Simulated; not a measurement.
## MgO (Fm-3m): the host for defect calculations

Before any defect goes in: MgO (Fm-3m) at rest, and how it screens a charge.

Calculated with an electronic-structure code; plane-wave PAW DFT, PBEsol; relaxation of the host's cell and atoms, in the first sound run; inputs show where later runs differ.

**What experiment says.**

“Disentangling orbital and spin exchange interactions for Co2+ on a rocksalt lattice” (2018, arxiv:1807.05012) reports for MgO, rocksalt, by powder X-ray diffraction (polycrystalline end member, 300 K): lattice constant a (cubic cell parameter) 4.2118 ± 0.0001 Å [room-temperature value].

“Infrared Optical Properties of Ferropericlase (Mg1-xFexO): Experiment and Theory” (2007, arxiv:0704.2267) reports for MgO, rocksalt, by infrared reflectance, oscillator fit (wedged single crystal slab, 295 K): ε∞ (high-frequency dielectric constant) 2.95 ± 0.1.

## (1) The structure

Symmetry: Fm-3m, No. 225, cubic system. Conventional cell: a = 4.212 Å, b = 4.212 Å, c = 4.212 Å, α = 90.00°, β = 90.00°, γ = 90.00°. Nearest to Mg lie 6 O at 2.11 Å. Nearest to O lie 6 Mg at 2.11 Å. Farther neighbours and most contacts between anions are not listed.

## (2) Host cell relaxation

Cell and atoms are relaxed together, until forces and stress fall under their thresholds.

File cell/input.yaml:

```yaml
crystal:
  lattice:
    - [0.0, 2.106, 2.106]
    - [2.106, 0.0, 2.106]
    - [2.106, 2.106, 0.0]
  atoms:
    - { symbol: Mg, position: [0.0, 0.0, 0.0] }
    - { symbol: O, position: [0.5, 0.5, 0.5] }
basis:
  ecutwfc: 420
  xc_grid: 2
hamiltonian:
  xc: pbesol
kpoints:
  mp_grid: { grid: [11, 11, 11] }
scf:
  occupations: { method: fixed }
  max_iter: 100
relax:
  f_tol: 0.005
  max_steps: 60
  cell: {}
output:
  forces: true
  stress: true
checkpoint:
  write: "../cell.run"
  compress: false
  write_wavefunctions: false
  write_every: 100000
```

The run is started by

```sh
$ dft run input.yaml --threads 4 --pin off --max-ram 9420MiB --backend cpu --events-out ev --progress --plain --runs-dir out
```

Numbers of over 12 decimals in the logs are rounded to 6 here.

The log of the run:

```text
[... repeated set-up lines and file paths are left out, and long positions are rounded to six places ...]
Engine: dft, aarch64-unknown-linux-gnu
Pseudopotentials: kind: paw
Pseudopotential: Mg, paw, valence charge 10, recommended cutoff 420 eV (normal), Mg.paw
Pseudopotential: O, paw, valence charge 6, recommended cutoff 420 eV (normal), O.paw
Functional definition: PBEsol
  exchange = pbesol_x
  correlation = pbesol_c
Crystal: 2 atoms, lattice volume = 18.681 Å³
Basis set: ecut = 420 eV, 339 PW (Γ), exchange–correlation on 40×40×40 points (8 copies of the dense FFT grid, shifted against one another)
Bands: 12, of which v1, the nominal top of the filled ones, is band 8 counted from 1 (7 counted from 0)
Symmetry: 48 space group operations
Space group: Fm-3m (ITA 225), of the structure as read, at distance tolerance 2.7e-5 Å
k-points: 56 of 1331
Non-local potential: Mg, projectors of the file, l = 0: 3, l = 1: 2, l = 2: 1
Non-local potential: O, projectors of the file, l = 0: 2, l = 1: 2, l = 2: 1
PAW form: soft (Blöchl's): semilocal exchange-correlation on the pseudo side does not see the compensation charge
PAW frozen core: Mg, regenerated for the run's functional, and the local potential with it (the file was generated under x = pbe(κ = 0.804, μ = 0.219515), c = pbe(β = 0.066725))
PAW frozen core: O, regenerated for the run's functional, and the local potential with it (the file was generated under x = pbe(κ = 0.804, μ = 0.219515), c = pbe(β = 0.066725))
PAW one-centre angular grid: Mg, 110 points (default); XC on 64 Gauss nodes
PAW one-centre angular grid: O, 110 points (default); XC on 64 Gauss nodes
Initial density: superposition of atomic densities (neutral atoms: chi_scale 0, normalization atom), corrected by the library's trained network
Initial wavefunctions: pseudopotential atomic-orbital guess
Functional: x = pbesol(κ = 0.804, μ = 0.123457), c = pbesol(β = 0.046)
SCF iter   1: F=—  HF=-2475.881004 eV  |F-HF|=—  |Δ(HF+E_count)|=         —  Δρ=1.46e-2  dr2=3.17e-2  ethr=1.77e-3  ⟨swp⟩=4.6  Hψ=3498  notcnv=0  defer=101
preconditioner: auto → none  [insulator: Δε(μ)=4.509 eV  Ē_g=18.292 eV  n_scr=8 (ndim 8)  ℏωp=24.3 eV  f_vac=0.000  ε∞_Penn≈2.8]
SCF iter   2: F=—  HF=-2475.873245 eV  |F-HF|=—  |Δ(HF+E_count)|=   7.76e-3  Δρ=6.93e-3  dr2=5.86e-3  ethr=1.98e-4  ⟨swp⟩=2.1  Hψ=1381  notcnv=0  defer=110
SCF iter   3: F=—  HF=-2475.871389 eV  |F-HF|=—  |Δ(HF+E_count)|=   1.86e-3  Δρ=8.58e-4  dr2=7.06e-5  ethr=3.67e-5  ⟨swp⟩=2.0  Hψ=952  notcnv=0  defer=110
SCF iter   4: F=—  HF=-2475.871357 eV  |F-HF|=—  |Δ(HF+E_count)|=   3.21e-5  Δρ=1.41e-4  dr2=1.62e-6  ethr=4.42e-7  ⟨swp⟩=2.0  Hψ=929  notcnv=0  defer=81
iter 5 did not close the SCF: its close was put off for the readings that it lacked (scf_convergence_deferred on its scf_iter line)
SCF iter   5: F=-2475.871358 eV  HF=-2475.871358 eV  |F-HF|=3.74e-8  |Δ(HF+E_count)|=   1.09e-6  Δρ=1.88e-5  dr2=2.52e-8  ethr=1.01e-8  ⟨swp⟩=2.5  Hψ=994  notcnv=0  defer=64
SCF iter   6: F=-2475.871358 eV  HF=-2475.871358 eV  |F-HF|=3.66e-10  |Δ(HF+E_count)|=   1.99e-8  Δρ=2.51e-6  dr2=3.07e-10  ethr=1.57e-10  ⟨swp⟩=3.0  Hψ=2416  notcnv=0
SCF 1 converged in 6 iterations: F = -2475.871358 eV  dr2 = 3.07e-10
  greatest PAW one-centre occupation: 1.000 electrons in one spin orbital (limit 2), on the Mg atom at site 0 (counted from 0), in its partial waves of l = 0
relax step   1: F+E_penalty+E_count = -2475.87135801 eV  Δ(F+E_penalty+E_count) = +0.000e0 eV  max|allowed force component| = 7.116e-30 eV/Å  Δτ_max = 0.0000 Å  P = +0.239 GPa  Ω = 18.681 Å³  (6 SCF iters, dr2 threshold 1.00e-7 eV, accepted)
[... the SCF cycles and remarks between the steps are left out from here to the last step ...]
relax step   2: F+E_penalty+E_count = -2475.87132295 eV  Δ(F+E_penalty+E_count) = +3.507e-5 eV  max|allowed force component| = 3.024e-29 eV/Å  Δτ_max = 0.0000 Å  P = +0.133 GPa  Ω = 18.693 Å³  energy of the carried Pulay correction = -4.876e-5 eV  (2 SCF iters, dr2 threshold 1.43e-7 eV, accepted)
relax step   3: F+E_penalty+E_count = -2475.87126873 eV  Δ(F+E_penalty+E_count) = +5.421e-5 eV  max|allowed force component| = 2.840e-29 eV/Å  Δτ_max = 0.0000 Å  P = +0.005 GPa  Ω = 18.708 Å³  energy of the carried Pulay correction = -1.094e-4 eV  (3 SCF iters, dr2 threshold 4.40e-8 eV, accepted)
Initial wavefunctions: pseudopotential atomic-orbital guess (no wavefunctions were taken with the density)
iter 1 solved again at ethr=2.45e-8 eV; its pass at ethr=3.10e-3 eV (dr2=3.93e-6 eV) is discarded
SCF iter   1: F=—  HF=-2475.871386 eV  |F-HF|=—  |Δ(HF+E_count)|=         —  Δρ=1.69e-5  dr2=3.09e-8  ethr=2.45e-8  ⟨swp⟩=3.7  Hψ=5501  notcnv=0  defer=110
SCF iter   2: F=—  HF=-2475.871373 eV  |F-HF|=—  |Δ(HF+E_count)|=   1.38e-5  Δρ=9.72e-6  dr2=6.56e-9  ethr=1.93e-10  ⟨swp⟩=2.0  Hψ=1120  notcnv=0  defer=77
SCF iter   3: F=—  HF=-2475.871373 eV  |F-HF|=—  |Δ(HF+E_count)|=   1.97e-9  Δρ=4.28e-6  dr2=2.36e-9  ethr=4.10e-11  ⟨swp⟩=2.0  Hψ=850  notcnv=0  defer=77
SCF iter   4: F=-2475.871373 eV  HF=-2475.871373 eV  |F-HF|=1.82e-11  |Δ(HF+E_count)|=  5.22e-10  Δρ=3.95e-7  dr2=1.06e-11  ethr=1.00e-12  ⟨swp⟩=4.9  Hψ=3118  notcnv=0
SCF 4 converged in 4 iterations: F = -2475.871373 eV  dr2 = 1.06e-11
relax step   4: F+E_penalty+E_count = -2475.87137259 eV  Δ(F+E_penalty+E_count) = -1.039e-4 eV  max|allowed force component| = 2.104e-29 eV/Å  Δτ_max = 0.0000 Å  P = +0.016 GPa  Ω = 18.708 Å³  stress off target by 1.55e-2 GPa  SCF on the basis re-selected at this cell (its energy is not comparable with the rows above)  (4 SCF iters)
basis re-selected at this cell: Δ(F+E_penalty+E_count) = -1.039e-4 eV, ΔP = +0.010 GPa vs the last step (what re-selecting the basis moved, of the pressure what is left beyond the Pulay correction that the steps carried, after the strain that the cell walked [...]
SCF converged after 4 iterations
Free energy (F): -2475.871373 eV
Harris-Foulkes:  -2475.871373 eV  (|F-HF|=1.82e-11)
Internal energy: -2475.871373 eV  (E = F + TS)
E sigma→0 (E₀):  -2475.871373 eV
Fermi energy:    7.996581 eV
--- Per-component energies (eV) ---
  E_band       = -292.399894
  E_kinetic    = 254.945425
  E_local      = -1601.838806  (includes V_loc(G=0)·N_el)
  E_nonlocal   = 143.744837
  E_hartree    = 552.948920
  E_xc         = -103.901320
  E_vxc        = -133.878209  (∫ρ·V_xc dr)
  E_paw        = -433.089239  (= ΣΔE_a)
  E_vpaw       = -61.273412  (= ΣTr[D̂ρ^β])
  E_aug_tail   = 0.002515  (compensation charges beyond the density's cutoff)
  E_ewald      = -1288.777856
  E_core_change = 0.094150  (= ΣΔE_core)
  E_smearing   = -0.000000  (= −TS)
  E_closure    = -0.000000  (closes the sum)
  Σ components = -2475.871373   (vs F -2475.871373, Δ=0.00e0)
--- Forces (eV/Å), atoms counted from 1 ---
  atom   1  Mg    -0.00000000     0.00000000    -0.00000000
  atom   2  O      0.00000000    -0.00000000    -0.00000000
  max |Σ_I F_I| component: 4.21e-29 eV/Å
--- Stress (GPa, compression-positive) ---
        0.015540      -0.000000      -0.000000
       -0.000000       0.015540      -0.000000
       -0.000000      -0.000000       0.015540
  P = ⅓ Tr σ = 0.0155 GPa (0.155 kbar)
--- Relaxed structure (3 steps of the walk, 3 accepted, 1 SCFs on fresh bases) ---
  F+E_penalty+E_count = -2475.87137259 eV   max|allowed force component| = 2.104e-29 eV/Å   (the final SCF, on the basis selected at the relaxed cell)
  cell:  # Å, volume = 18.7077 Å³
    - [0, 2.106993, 2.106993]
    - [2.106993, 0, 2.106993]
    - [2.106993, 2.106993, 0]
  atoms:
    - { symbol: Mg, position: [0, 0, 0] }
    - { symbol: O, position: [0.500000, 0.500000, 0.500000] }
```

It took 0.88 s on 4 threads of Arm Neoverse V2, shared host; peak memory 0.26 GiB; 2.5 s of CPU time.

Little changed from the start: no atom moved by 0.005 Å and no cell edge by 0.1 %.

This step gave:

* pressure: 0.01554 GPa

## (3) Dielectric tensors of the host

The response to a uniform electric field gives the electronic dielectric tensor.

This step: plane-wave PAW DFPT, PBEsol; dielectric tensors, Born charges and zone-centre modes of the host.

File eps/input.yaml:

```yaml
crystal:
  lattice:
    - [0.0, 2.1069932339, 2.1069932339]
    - [2.1069932339, 0.0, 2.1069932339]
    - [2.1069932339, 2.1069932339, 0.0]
  atoms:
    - { symbol: Mg, position: [0.0, 0.0, 0.0] }
    - { symbol: O, position: [0.5, 0.5, 0.5] }
basis:
  ecutwfc: 420
hamiltonian:
  xc: pbesol
kpoints:
  mp_grid: { grid: [10, 10, 10] }
scf:
  occupations: { method: fixed }
  max_iter: 100
phonons:
  method: dfpt
  dielectric: true
  rigid_motions: translations
```

The log of the run:

```text
[...]
Crystal: 2 atoms, lattice volume = 18.708 Å³
Basis set: ecut = 420 eV, 339 PW (Γ), exchange–correlation on 40×40×40 points (8 copies of the dense FFT grid, shifted against one another)
Bands: 12, of which v1, the nominal top of the filled ones, is band 8 counted from 1 (7 counted from 0)
Symmetry: 48 space group operations
k-points: 102 of 1000 (irreducible under 8 space group operations, time reversal used)
[...]
SCF iter   1: F=—  HF=-2475.881031 eV  |F-HF|=—  |Δ(HF+E_count)|=         —  Δρ=1.46e-2  dr2=3.15e-2  ethr=1.77e-3  ⟨swp⟩=4.7  Hψ=6371  notcnv=0  defer=182
[...]
SCF iter   7: F=-2475.871415 eV  HF=-2475.871415 eV  |F-HF|=8.64e-12  |Δ(HF+E_count)|=  4.46e-10  Δρ=3.11e-7  dr2=8.00e-12  ethr=1.00e-12  ⟨swp⟩=7.9  Hψ=6594  notcnv=0
SCF 1 converged in 7 iterations: F = -2475.871415 eV  dr2 = 8.00e-12
[...]
NSCF: frozen V_eff on 2 k-points
DFPT response loops at Γ: preconditioner auto → none (the input reference at scf.mixing.eps_inf says where Resta's filter doesn't serve); β = 0.50; Broyden in place of MSR1
SCF converged after 7 iterations
Free energy (F): -2475.871415 eV
[...]
Internal energy: -2475.871415 eV  (E = F + TS)
E sigma→0 (E₀):  -2475.871415 eV
Fermi energy:    7.996597 eV
[...]
--- Band table (eV; the first three rows and the last of 102) ---
  k-point 0: bands = [... 4 lower, -9.1909, 7.9966, 7.9966, 7.9966, 12.6173, 23.6636, 23.6636, 23.6636]
  k-point 1: bands = [... 4 lower, -9.0799, 7.3342, 7.9286, 7.9286, 13.2516, 22.3860, 23.9017, 23.9017]
  [... further k-points left out ...]
--- Phonons (Γ-DFPT): 2 representative perturbations + reference, on 102 of 1000 k-points (Σ response iterations 6) ---
  k mesh reduced under 8 symmetry operations, with k and −k counted as one. Each operation leaves every solved perturbation unchanged. A smaller set is not considered because the run solves the response to a homogeneous field
  ASR residual: 1.764e-4 → 0.000e0 eV/Å²; symmetrization residual: 5.896e-8 eV/Å²
  ASR residual per site (eV/Å²): 1.49e-4 1.76e-4
  Γ frequencies (cm⁻¹): 0.00 0.00 0.00 387.65 387.65 387.65
  ε∞ (high-frequency dielectric tensor):
        3.245141    -0.000000     0.000000
        0.000000     3.245141    -0.000000
        0.000000     0.000000     3.245141
  ε⁰ (static dielectric tensor: ions relaxed, cell fixed):
       10.359190    -0.000000     0.000000
       -0.000000    10.359190    -0.000000
        0.000000    -0.000000    10.359190
  ε⁰ − ε∞ (ionic part):
        7.114049    -0.000000     0.000000
       -0.000000     7.114049    -0.000000
        0.000000    -0.000000     7.114049
  softest optical mode at Γ: 387.65 cm⁻¹; the repairs (sum rule, projections) moved no ω² at Γ by more than (1.73 cm⁻¹)²
  Born effective charges Z* (e; rows j = field, columns β = displacement):
    site 0:
         1.98025   -0.00000    0.00000
         0.00000    1.98025    0.00000
         0.00000   -0.00000    1.98025
    site 1:
        -1.98025    0.00000   -0.00000
         0.00000   -1.98025   -0.00000
         0.00000    0.00000   -1.98025
  Z* charge neutrality: 2.129e-6 e pre-enforcement
  k-mesh period / interband length: 29.8 Å / 1.44 Å = 20.65 at k = (0.0000, 0.0000, 0.0000), direct gap 4.621 eV — 14 or more, which is no proof of convergence
  optical modes at Γ without the LO–TO term, one row a degenerate level:
      ω (cm⁻¹)  modes    IR ((D/Å)²/amu)
        387.65      3            28.1309
  optical modes at Γ + LO–TO along q̂ = [1.0000, 0.0000, 0.0000]:
      ω (cm⁻¹)  modes    IR ((D/Å)²/amu)
        387.65      2            18.7540
        692.61      1             9.3770
  optical modes at Γ + LO–TO along q̂ = [0.0000, 1.0000, 0.0000]:
      ω (cm⁻¹)  modes    IR ((D/Å)²/amu)
        387.65      2            18.7540
        692.61      1             9.3770
  optical modes at Γ + LO–TO along q̂ = [0.0000, 0.0000, 1.0000]:
      ω (cm⁻¹)  modes    IR ((D/Å)²/amu)
        387.65      2            18.7540
        692.61      1             9.3770
```

It took 2.5 s on 4 threads; peak memory 0.34 GiB.

Electronic dielectric tensor:

```
3.25 0.00 0.00
0.00 3.25 0.00
0.00 0.00 3.25
```

Static dielectric tensor:

```
10.36  0.00  0.00
 0.00 10.36  0.00
 0.00  0.00 10.36
```

The electronic dielectric tensor is isotropic, 3.25. The static dielectric tensor is isotropic, 10.36.

## (4) Primitive cell on a dense mesh

A dense mesh gives the host's converged energy, against which the supercell's sampling is tested.

This step: plane-wave PAW DFT, PBEsol; single point of the host's primitive cell on a dense mesh.

File dense/input.yaml:

```yaml
crystal:
  lattice:
    - [0.0, 2.1069932339, 2.1069932339]
    - [2.1069932339, 0.0, 2.1069932339]
    - [2.1069932339, 2.1069932339, 0.0]
  atoms:
    - { symbol: Mg, position: [0.0, 0.0, 0.0] }
    - { symbol: O, position: [0.5, 0.5, 0.5] }
basis:
  ecutwfc: 420
  xc_grid: 2
hamiltonian:
  xc: pbesol
kpoints:
  mp_grid: { grid: [11, 11, 11] }
scf:
  occupations: { method: fermi_dirac, width: 0.01 }
  max_iter: 80
```

The log of the run:

```text
[...]
Crystal: 2 atoms, lattice volume = 18.708 Å³
Basis set: ecut = 420 eV, 339 PW (Γ), exchange–correlation on 40×40×40 points (8 copies of the dense FFT grid, shifted against one another)
Bands: 12, of which v1, the nominal top of the filled ones, is band 8 counted from 1 (7 counted from 0)
Symmetry: 48 space group operations
[...]
k-points: 56 of 1331
[...]
SCF iter   1: F=—  HF=-2475.880324 eV  |F-HF|=—  |Δ(HF+E_count)|=         —  Δρ=1.45e-2  dr2=3.11e-2  ethr=1.77e-3  ⟨swp⟩=6.0  Hψ=3959  notcnv=0
[...]
SCF iter   6: F=-2475.871373 eV  HF=-2475.871373 eV  |F-HF|=6.60e-10  |Δ(HF+E_count)|=   6.96e-8  Δρ=4.43e-6  dr2=1.94e-9  ethr=6.25e-10  ⟨swp⟩=2.0  Hψ=1345  notcnv=0
SCF 1 converged in 6 iterations: F = -2475.871373 eV  dr2 = 1.94e-9
[...]
SCF converged after 6 iterations
Free energy (F): -2475.871373 eV
[...]
Internal energy: -2475.871373 eV  (E = F + TS)
E sigma→0 (E₀):  -2475.871373 eV
Fermi energy:    10.312517 eV
[...]
```

Elapsed: 0.29 s, on 4 threads; peak memory 0.24 GiB.

[end of part 1 of 2]

[Logs are printed without paths, hosts, clocks, repeated set-up lines and the standing remarks that a program may print on its own settings, such as how far it seeks lower states.]

[Hosts, paths, dates, database ids (printed as entryN), source tags and the programs' standing remarks are cut or masked in the printed files.]

[Runs of the host that timed out are not shown.]

[For some hosts the program warned that the k-mesh of the response run may be too coarse for force constants and the static dielectric constant; such warnings are not always shown.]
